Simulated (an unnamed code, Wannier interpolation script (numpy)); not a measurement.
**TiW: Hall response under strain**

How sensitive is the Hall response of TiW to the lattice?

Main program and level: unnamed code; PBE, plane waves, spinors with spin–orbit coupling; Wannier interpolation.

## (1) Starting point

It takes space group Cmmm (No. 65, orthorhombic). Conventional cell: a = 3.187 Å, b = 4.509 Å, c = 4.468 Å, α = 90.00°, β = 90.00°, γ = 90.00°. Nearest to Ti lie 4 W at 2.74 Å and 4 Ti at 2.76 Å. Nearest to W lie 4 Ti at 2.74 Å and 4 W at 2.76 Å. Farther neighbours are not listed.

The cell is taken from the Materials Project. The cell comes from a database of computed structures and need not be a phase that has been made.

## (2) Self-consistent run, the unnamed code

Without spin–orbit coupling the spin Hall conductivity of a non-magnetic crystal vanishes, so the run uses two-component states. It also sets the energy scale for the windows of the Wannier step. A path through the zone is solved too, as a test for the model.

The input, input.yaml:

```yaml
crystal:
  lattice:
    - [1.59372522, -2.2546343387, 0.0]
    - [1.59372522, 2.2546343387, 0.0]
    - [0.0, 0.0, 4.4681168022]
  atoms:
    - { symbol: Ti, position: [0.0, 0.0, 0.0] }
    - { symbol: W, position: [0.5, 0.5, 0.5] }
kpoints:
  mp_grid: { grid: [8, 8, 5] }
  band_path:
    path:
      - [0.0, 0.0, 0.0]
      - [-0.5, 0.5, 0.0]
      - [-0.3749150209, 0.6250849791, 0.0]
      - [0.3749150209, 0.3749150209, 0.0]
      - [0.0, 0.0, 0.0]
      - [0.0, 0.0, 0.5]
    npoints: 15
scf:
  occupations: { method: fermi_dirac, width: 0.05 }
  n_extra_bands: 28
  max_iter: 120
hamiltonian:
  xc: pbe
magnetization:
  noncollinear: true
  spin_orbit: true
output:
  write_bands: true
  eigenvalues: true
checkpoint:
  write: ck
```

Run with:

```bash
$ dft run input.yaml --threads 2 --pin off --max-ram 5120MiB --backend cpu --events-out ev --progress --plain --runs-dir out
```

Numbers of over 12 decimals in the logs are rounded to 6 here.

Output:

```text
scf.n_extra_bands = 28 over 26 filled bands (N_el = 26.0): the run solves 54 bands
Engine: dft, aarch64-unknown-linux-gnu
Pseudopotentials: kind: paw_fr
Pseudopotential: Ti, paw_fr, valence charge 12, recommended cutoff 420 eV (normal), Ti.paw#standard-fr
Pseudopotential: W, paw_fr, valence charge 14, recommended cutoff 420 eV (normal), W.paw#standard-fr
Functional definition: PBE
[...]
k-point 0: bands = [... 22 lower, 18.2498, 18.2498, 18.4059, 18.4059, 18.6428, 18.6428, 19.4012, 19.4012, ... 24 higher]
  k-point 1: bands = [... 22 lower, 18.2125, 18.2125, 18.4216, 18.4216, 18.6573, 18.6573, 18.6857, 18.6857, ... 24 higher]
  k-point 2: bands = [... 22 lower, 17.2197, 17.2197, 18.1416, 18.1416, 18.4116, 18.4116, 19.6740, 19.6740, ... 24 higher]
  k-point 62: bands = [... 22 lower, 16.9867, 16.9867, 17.7313, 17.7313, 19.3570, 19.3570, 19.7083, 19.7083, ... 24 higher]
[key lines of the parts left out:]
SCF converged after 10 iterations
Magnetization: |M| = 0.0000 μB,  M = (+0.0000, +0.0000, +0.0000) μB
Free energy (F): -12909.237846 eV
Fermi energy:    17.907195 eV
```

Run time: 31 s. Hardware: 2 threads of Arm Neoverse N1, shared host; peak memory 0.53 GiB.

Read from the output:

| Property | Result |
| --- | --- |
| Fermi energy | 17.91 eV |

The run, held to time reversal, converged; its Fermi energy lies at 17.91 eV on this program's zero.

## (3) Overlaps and projections

The dense sums are done on a tight-binding model made from this coarse mesh. The frozen window covers the Fermi energy, where the model has to be best; the outer window reaches high to give the trial orbitals states to project on.

Trial orbitals: Ti 4s, Ti 4p, Ti 3d, W 6s, W 6p and W 5d (36 spinor functions). The windows are counted from the Fermi energy of the run before: outer to 39.1 eV above it, frozen to 3.0 eV.

input.yaml, the sections that differ from step 2:

```yaml
kpoints:
  mp_grid: { grid: [8, 8, 5] }
checkpoint:
  read: ck
output:
  wannier:
    kmesh: [5, 5, 3]
    projections:
      - { species: Ti, l: s, shell: 4 }
      - { species: Ti, l: p, shell: 4 }
      - { species: Ti, l: d, shell: 3 }
      - { species: W, l: s, shell: 6 }
      - { species: W, l: p, shell: 6 }
      - { species: W, l: d, shell: 5 }
    seedname: w
    disentanglement: { window: [10.18, 57.0], frozen_window: [10.18, 20.91] }
# crystal, scf, hamiltonian, magnetization: as in step 2
```

Output:

```text
Ti: the file doesn't list 4p, so it is added from the neutral free atom; the dataset's partial waves leave at most 2.0e-3 of an orbital's norm unspanned inside its sphere
W: the file doesn't list 6p, so it is added from the neutral free atom; the dataset's partial waves leave at most 4.2e-4 of an orbital's norm unspanned inside its sphere
[...]
Crystal: 2 atoms, lattice volume = 32.110 Å³
[...]
k-point 0: bands = [... 22 lower, 18.2498, 18.2498, 18.4059, 18.4059, 18.6428, 18.6428, 19.4012, 19.4012, ... 24 higher]
  k-point 1: bands = [... 22 lower, 18.2125, 18.2125, 18.4216, 18.4216, 18.6573, 18.6573, 18.6857, 18.6857, ... 24 higher]
  k-point 2: bands = [... 22 lower, 17.2197, 17.2197, 18.1415, 18.1415, 18.4116, 18.4116, 19.6740, 19.6740, ... 24 higher]
  k-point 62: bands = [... 22 lower, 16.9867, 16.9867, 17.7313, 17.7313, 19.3570, 19.3570, 19.7083, 19.7083, ... 24 higher]
[key lines of the parts left out:]
SCF converged after 2 iterations
Magnetization: |M| = 0.0000 μB,  M = (+0.0000, +0.0000, +0.0000) μB
Free energy (F): -12909.237846 eV
Fermi energy:    17.907188 eV
```

Elapsed: 79 s, on 2 threads; peak memory 0.78 GiB; 2.5 min of CPU time.

The run wrote the overlaps, projections and energies for the next step.

## (4) Interpolation on dense meshes

Now the model is summed over the zone. Several meshes show the convergence; the finer ones use the symmetry of the state to skip equivalent points.

A script picks the subspace from the projections, lowers the spread by a short descent, and takes spin and orbital operators from the orthonormalised projections. Pairs of states closer than 0.02 eV are damped in the spin and orbital sums (the key broadening serves the optics alone). Meshes are rounded to multiples of the Wannier mesh, and the results are averaged over the point group, which imposes its zeros and equalities. The tops of the windows are set anew from the energies on the Wannier mesh. 

The input, berry.in:

```
seed = w
model = projections
fermi_energy = 17.90719
temperature = 300
threads = 2
electrons = 10
meshes = 15 15 9  30 30 18  50 50 30
reduce_mesh = true
outer_window = 10.18 56.53
frozen_window = 10.18 20.91
subspace_iterations = 15
spread_steps = 150
start = atomic
broadening = 0.05
bands_file = bands.tsv
path = 0 0 0  -0.5 0.5 0  -0.37491502 0.62508498 0  0.37491502 0.37491502 0  0 0 0  0 0 0.5
check_window = 1.5
```

Run with:

```bash
$ python berry.py berry.in
```

Output:

```text
Wannier interpolation of Berry-phase quantities

 bands 86, functions 36, k-points 75 (5 5 3), neighbours 8
 states in the outer window: 60 to 68; frozen: 10 to 18
 subspace: Omega_I = 31.5278 A^2 after 15 iterations; least singular value of the projections 5.22e-02; spread descent 150 steps; share on the trial orbitals 0.9876
 total spread 38.8639 A^2
   n      centre (A)                     spread (A^2)
   1    0.0226    0.2114   -0.0102     0.8295
   2   -0.7760    0.0039   -0.0101     1.1543
   3   -0.0047    0.4299    0.5854     1.1660
   4    0.0003    0.0703   -0.6690     1.1858
   5   -0.7785    0.0267   -0.0002     1.1427
   6    0.7791   -0.0004   -0.0109     1.1481
[...]
sums are averaged over 16 operations of the point group (8 with time reversal)
 Fermi level of the model for 10 electrons at 300 K: 17.9428 eV (+36 meV from the typed one)

 bands on the path within 1.5 eV of the Fermi level: miss against the run's own, r.m.s. 20.2 meV, largest 113 meV (802 levels)
 model ready after 40 s

 anomalous Hall conductivity at the Fermi level (S/cm)
   mesh            T = 0: yz          zx          xy    |  T: yz          zx          xy       seconds   points summed
   15   15    9          0.0         0.0         0.0  |         0.0         0.0         0.0       5.8      2025
   30   30   18          0.0         0.0         0.0  |         0.0         0.0         0.0      10.6      3900
   50   50   30          0.0         0.0         0.0  |         0.0         0.0         0.0      41.7     13950
 mesh 15 15 9: spin Hall z:xy x:yz y:zx    -570.7       6.8    -382.2; orbital    4514.0    5005.3    3546.3; Nernst   0.000   0.000   0.000
 mesh 30 30 18: spin Hall z:xy x:yz y:zx    -557.1     -40.2    -328.6; orbital    4471.0    5079.1    3558.7; Nernst   0.000   0.000   0.000
 mesh 50 50 30: spin Hall z:xy x:yz y:zx    -535.4     -28.6    -334.7; orbital    4534.3    5078.8    3573.5; Nernst   0.000   0.000   0.000
 largest part removed by the averaging on the shifted mesh 15 15 9 (noise of model and mesh): ahc 32, shc 212, ohc 324

 at the Fermi level, T = 300 K: states below 9.999, density of states 2.936 /eV a cell
[...]
plasma energies xx yy zz (eV):    6.647    6.188    6.472
[...]
spin Hall conductivity ((hbar/e) S/cm); rows current, columns field
   x         0.0        0.0        0.0
             0.0        0.0      -28.6
             0.0       54.0        0.0
   y         0.0        0.0      387.9
             0.0        0.0        0.0
          -334.7        0.0        0.0
   z         0.0     -535.4        0.0
           571.3        0.0        0.0
             0.0        0.0        0.0
 orbital (atom-centred) Hall conductivity ((hbar/e) S/cm); rows current, columns field
   x         0.0        0.0        0.0
             0.0        0.0     5078.8
             0.0    -3973.0        0.0
   y         0.0        0.0    -2648.1
             0.0        0.0        0.0
          3573.5        0.0        0.0
   z         0.0     4534.3        0.0
         -4631.4        0.0        0.0
             0.0        0.0        0.0
[...]
done after 98 s
```

Wall time 98 s (2 threads); peak memory 0.42 GiB; 2.6 min of CPU time.

Counting electrons on the dense mesh moves the Fermi energy by +36 meV from the typed one; the mesh and smearing of the self-consistent run and the miss of the model all enter. All sums of the script use the moved value.

The model follows the run's bands within 1.5 eV of the Fermi energy to 20 meV r.m.s. and 113 meV at worst, inside the 50 and 400 meV that were set as limits.

On the meshes from coarse to fine the spin Hall component z:xy at 300 K reads -571, -557 and -535 (hbar/e) S/cm. The last step changes it by about 4 %, in the same direction as the step before and not much less, so it is still drifting.

T = 300 K, mesh [50, 50, 30]. Spin Hall conductivity against shift of the Fermi energy, zero at the neutral filling; values in (hbar/e) S/cm:

```
shift of the Fermi energy (eV)   z:xy   x:yz  y:zx
                         -1.50   -653    214  93.7
                         -1.35   -746    412   115
                         -1.20   -781    215  -1.6
                         -1.05   -612  -39.7  84.7
                         -0.95   -649   -145  61.7
                         -0.80   -260   -299   190
                         -0.65  -45.7   -797   342
                         -0.50   -456   -688    75
                         -0.35   -592   -216  -271
                         -0.20   -667  -69.2  -444
                         -0.05   -614  -14.3  -385
                          0.00   -535  -28.6  -335
                          0.05   -462  -52.7  -297
                          0.20   -331   -161  -269
                          0.35   -320   -275  -393
                          0.50   -405   -308  -615
                          0.65   -583   -570  -727
                          0.80   -548   -505  -662
                          0.95   -510   -448  -495
                          1.05   -486   -425  -457
                          1.20   -391   -426  -565
                          1.35   -284   -388  -621
                          1.50   -145   -381  -484
```

## (5) SCF on spinors, the unnamed code

The cell is changed (volume strain -0.030, counted from the unstrained cell), and the chain is run anew.

The cell differs from the one that the last finished run ended in (a 2.761 → 2.733 Å, b 2.761 → 2.733 Å, c 4.468 → 4.423 Å).

input.yaml, the sections that differ from step 3:

```yaml
crystal:
  lattice:
    - [1.57762588, -2.2318587, 0.0]
    - [1.57762588, 2.2318587, 0.0]
    - [0.0, 0.0, 4.42298122]
  atoms:
    - { symbol: Ti, position: [0.0, 0.0, 0.0] }
    - { symbol: W, position: [0.5, 0.5, 0.5] }
kpoints:
  mp_grid: { grid: [8, 8, 5] }
  band_path:
    path:
      - [0.0, 0.0, 0.0]
      - [-0.5, 0.5, 0.0]
      - [-0.3749150198, 0.6250849802, 0.0]
      - [0.3749150198, 0.3749150198, 0.0]
      - [0.0, 0.0, 0.0]
      - [0.0, 0.0, 0.5]
    npoints: 15
output:
  write_bands: true
  eigenvalues: true
checkpoint:
  write: ck
# scf, hamiltonian, magnetization: as in step 3
```

Run with:

```bash
$ dft run input.yaml --threads 2 --pin off --max-ram 5120MiB --backend cpu --events-out ev --progress --plain --runs-dir out
```

Output:

```text
[...]
Crystal: 2 atoms, lattice volume = 31.147 Å³
Basis set: ecut = 420 eV, 625 PW (Γ)
Bands: 54, of which v1, the nominal top of the filled ones, is band 26 counted from 1 (25 counted from 0)
Symmetry: 8 space group operations + 8 with time reversal
[...]
k-points: 63 of 320
Projection manifold: j_resolved (fully-relativistic pseudo-atomic orbitals)
[...]
k-point 0: bands = [... 22 lower, 18.8905, 18.8905, 19.0493, 19.0493, 19.2954, 19.2954, 20.1612, 20.1612, ... 24 higher]
  k-point 1: bands = [... 22 lower, 18.8789, 18.8789, 19.0698, 19.0698, 19.3277, 19.3277, 19.3663, 19.3663, ... 24 higher]
  k-point 2: bands = [... 22 lower, 17.8512, 17.8512, 18.7737, 18.7737, 19.0538, 19.0538, 20.3728, 20.3728, ... 24 higher]
  k-point 62: bands = [... 22 lower, 17.5989, 17.5989, 18.3520, 18.3520, 20.0500, 20.0500, 20.4027, 20.4027, ... 24 higher]
[key lines of the parts left out:]
SCF converged after 10 iterations
Magnetization: |M| = 0.0000 μB,  M = (+0.0000, +0.0000, +0.0000) μB
Free energy (F): -12909.206964 eV
Fermi energy:    18.551180 eV
```

The job ended after 31 s (2 threads; peak memory 0.53 GiB; 61 s of CPU time).

Numbers from this step:

| Property | Result |
| --- | --- |
| Fermi energy | 18.55 eV |

The run, held to time reversal, converged; its Fermi energy lies at 18.55 eV on this program's zero.

## (6) Overlaps and projections

The Wannier step is made anew for this run.

Trial orbitals: Ti 4s, Ti 4p, Ti 3d, W 6s, W 6p and W 5d (36 spinor functions). The windows are counted from the Fermi energy of the run before: outer to 39.9 eV above it, frozen to 3.0 eV.

input.yaml, the sections that differ from step 5:

```yaml
kpoints:
  mp_grid: { grid: [8, 8, 5] }
checkpoint:
  read: ck
output:
  wannier:
    kmesh: [5, 5, 3]
    projections:
      - { species: Ti, l: s, shell: 4 }
      - { species: Ti, l: p, shell: 4 }
      - { species: Ti, l: d, shell: 3 }
      - { species: W, l: s, shell: 6 }
      - { species: W, l: p, shell: 6 }
      - { species: W, l: d, shell: 5 }
    seedname: w
    disentanglement:
      window: [10.7, 58.44]
      frozen_window: [10.7, 21.55]
      conv_tol: 1.0e-07
      mix: 1.0
    minimise: true
    conv_tol: 1.0e-05
    max_iter: 1500
    write_tb: true
# crystal, scf, hamiltonian, magnetization: as in step 5
```

Output:

```text
[...]
Crystal: 2 atoms, lattice volume = 31.147 Å³
Basis set: ecut = 420 eV, 625 PW (Γ)
Bands: 54, of which v1, the nominal top of the filled ones, is band 26 counted from 1 (25 counted from 0)
Symmetry: 8 space group operations + 8 with time reversal
[...]
k-points: 63 of 320
Projection manifold: j_resolved (fully-relativistic pseudo-atomic orbitals)
[...]
WARN: <dir> 564 periodic images of 564 elements of H(R) lie 4.88e-4 to 1.95e-3 Å beyond their element's nearest image, near the 9.77e-4 Å window within which an element is shared among its images; whether they share it moves the interpolated H(k) by 1.8e-2 eV (Frobenius norm, root mean square over the Brillouin zone); at the model's own mesh points H(k) does not change
[key lines of the parts left out:]
SCF converged after 2 iterations
Magnetization: |M| = 0.0000 μB,  M = (+0.0000, +0.0000, +0.0000) μB
Free energy (F): -12909.206964 eV
Fermi energy:    18.551167 eV
```

It took 99 s on 2 threads; peak memory 0.78 GiB; 3.2 min of CPU time.

Numbers from this step:

```
gauge-invariant spread                         : 31.03 Å²
total spread                                   : 37.73 Å²
line searches of the spread                    : 51
subspace iterations                            : 133
mean miss of frozen states between mesh points : 0.007170 eV
```

## (7) Berry-phase sums

The script again builds its own model from the overlaps and sums it.

The input, berry.in:

```
seed = w
model = projections
fermi_energy = 18.55118
temperature = 300
threads = 2
electrons = 10
meshes = 15 15 9  30 30 18  50 50 30
reduce_mesh = true
outer_window = 10.7 57.88
frozen_window = 10.7 21.55
subspace_iterations = 15
spread_steps = 150
start = atomic
broadening = 0.2
bands_file = bands.tsv
path = 0 0 0  -0.5 0.5 0  -0.37491502 0.62508498 0  0.37491502 0.37491502 0  0 0 0  0 0 0.5
check_window = 1.5
```

Run with:

```bash
$ python berry.py berry.in
```

Output:

```text
Wannier interpolation of Berry-phase quantities

 bands 86, functions 36, k-points 75 (5 5 3), neighbours 8
 states in the outer window: 60 to 68; frozen: 10 to 18
 subspace: Omega_I = 31.2822 A^2 after 15 iterations; least singular value of the projections 4.93e-02; spread descent 150 steps; share on the trial orbitals 0.9872
 total spread 38.2567 A^2
   n      centre (A)                     spread (A^2)
   1    0.7693    0.0012    0.0003     1.1338
   2   -0.7671    0.0088   -0.0005     1.1413
   3    0.0004    0.5234   -0.5245     1.1704
   4   -0.0001   -0.5473    0.4697     1.1648
   5   -0.7700    0.0012   -0.0005     1.1381
   6    0.7669    0.0082   -0.0013     1.1338
[...]
sums are averaged over 16 operations of the point group (8 with time reversal)
 Fermi level of the model for 10 electrons at 300 K: 18.5883 eV (+37 meV from the typed one)

 bands on the path within 1.5 eV of the Fermi level: miss against the run's own, r.m.s. 25.4 meV, largest 102 meV (780 levels)
 model ready after 40 s

 anomalous Hall conductivity at the Fermi level (S/cm)
   mesh            T = 0: yz          zx          xy    |  T: yz          zx          xy       seconds   points summed
   15   15    9          0.0         0.0         0.0  |         0.0         0.0         0.0       5.6      2025
   30   30   18          0.0         0.0         0.0  |         0.0         0.0         0.0      10.1      3900
   50   50   30          0.0         0.0         0.0  |         0.0         0.0         0.0      35.8     13950
 mesh 15 15 9: spin Hall z:xy x:yz y:zx    -501.5      27.9    -378.7; orbital    4768.3    5104.8    3666.3; Nernst   0.000   0.000   0.000
 mesh 30 30 18: spin Hall z:xy x:yz y:zx    -537.6      17.3    -357.5; orbital    4680.2    5176.1    3705.0; Nernst   0.000   0.000   0.000
 mesh 50 50 30: spin Hall z:xy x:yz y:zx    -524.2      29.1    -339.1; orbital    4737.6    5174.1    3711.9; Nernst   0.000   0.000   0.000
 largest part removed by the averaging on the shifted mesh 15 15 9 (noise of model and mesh): ahc 7, shc 179, ohc 275

 at the Fermi level, T = 300 K: states below 10.000, density of states 2.852 /eV a cell
[...]
plasma energies xx yy zz (eV):    6.900    6.311    6.678
[...]
spin Hall conductivity ((hbar/e) S/cm); rows current, columns field
   x         0.0        0.0        0.0
             0.0        0.0       29.1
             0.0       -3.8        0.0
   y         0.0        0.0      346.1
             0.0        0.0        0.0
          -339.1        0.0        0.0
   z         0.0     -524.2        0.0
           576.4        0.0        0.0
             0.0        0.0        0.0
 orbital (atom-centred) Hall conductivity ((hbar/e) S/cm); rows current, columns field
   x         0.0        0.0        0.0
             0.0        0.0     5174.1
             0.0    -3958.0        0.0
   y         0.0        0.0    -2678.6
             0.0        0.0        0.0
          3711.9        0.0        0.0
   z         0.0     4737.6        0.0
         -4604.9        0.0        0.0
             0.0        0.0        0.0
[...]
done after 91 s
```

Wall time 92 s (2 threads); peak memory 0.43 GiB; 2.5 min of CPU time.

Counting electrons on the dense mesh moves the Fermi energy by +37 meV from the typed one; the mesh and smearing of the self-consistent run and the miss of the model all enter. All sums of the script use the moved value.

The model follows the run's bands within 1.5 eV of the Fermi energy to 25 meV r.m.s. and 102 meV at worst, inside the 50 and 400 meV that were set as limits.

On the meshes from coarse to fine the spin Hall component z:xy at 300 K reads -502, -538 and -524 (hbar/e) S/cm. The last step changes it by about 3 %, so at the Fermi energy the sum has settled for this model.

[end of part 1 of 2]

[Logs and program files are shortened in this print: banners, set-up blocks, solver, clock and traceback lines can be left out without a mark of their own.]

[Logs are printed without paths, hosts, clocks, repeated set-up lines and the standing remarks that a program may print on its own settings, such as how far it seeks lower states.]

[Hosts, paths, dates, database ids (printed as entryN), source tags and the programs' standing remarks are cut or masked in the printed files.]

[Where a cell is said to come from a database of computed structures, the database is the Materials Project.]

[Lattice constants of own cells that a recipe calls measured were typed without a cited source.]
